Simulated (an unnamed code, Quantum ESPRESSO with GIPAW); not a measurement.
# CsBe2BO3F2: recovering the 11B shift from two magnetic fields

The line of one B site of CsBe2BO3F2 (atom 7; BO3; site symmetry 32) is simulated from calculated parameters (GIPAW shift with PBEsol, against BF3.Et2O; field gradient by the unnamed code). Under fast MAS the central transition of 11B (spin 3/2, |γ|/2π = 13.6630 MHz/T) has its centre of gravity at 10.46 ppm at 9.4 T and at 15.34 ppm at 14.1 T. The cell is the R32 form of a database entry, atoms relaxed, static and at 0 K, with no spin-orbit coupling beside its heavy atoms.

**Task.** Recover the isotropic shift and the quadrupolar product P_Q. What does that say of C_Q?

1. The centre of gravity is δ_cg = δ_iso − (3/40) F (P_Q/ν0)² × 10⁶, with F = [I(I+1) − 3/4]/[I²(2I−1)²] = 0.3333: a straight line in 1/ν0².

2. ν0 = 128.43 and 192.65 MHz, so 1/ν0² = 6.0625e-05 and 2.6945e-05 MHz⁻².

3. The slope is (10.46 − 15.34) / (6.0625e-05 − 2.6945e-05) = -1.4489e+05 ppm MHz², and the intercept δ_iso = 15.34 − slope × 2.6945e-05 = 19.2 ppm.

4. P_Q = √(−slope / [(3/40) F × 10⁶]) = 2.41 MHz.

5. P_Q = |C_Q|√(1 + η²/3), so |C_Q| lies between 2.08 (η = 1) and 2.41 MHz (η = 0); the axis through the site fixes η = 0. The calculation has |C_Q| = 2.41 MHz, η_Q = 0.00 and δ_iso = 19.2 ppm. Reading the 9.4 T position as the shift would be off by -8.8 ppm.

Wall times in the study that this comes from, which may hold more runs than are used here (PBEsol, CsBe2BO3F2, 9 atoms), on shared hosts:

| program | run | k-mesh | cutoff | hardware | wall time |
| --- | --- | --- | --- | --- | --- |
| unnamed code | SCF and fields at the nuclei | 5×5×5 | 420 eV | 4 threads of Arm Neoverse V1 | 4.5 s |

Each time is that of one step. Some steps read the files of earlier runs, which need not all be listed here.

[Hosts, paths, dates, database ids (printed as entryN), source tags and the programs' standing remarks are cut or masked in the printed files.]

[This study's Quantum ESPRESSO runs used a patched development version (8.0dev).]
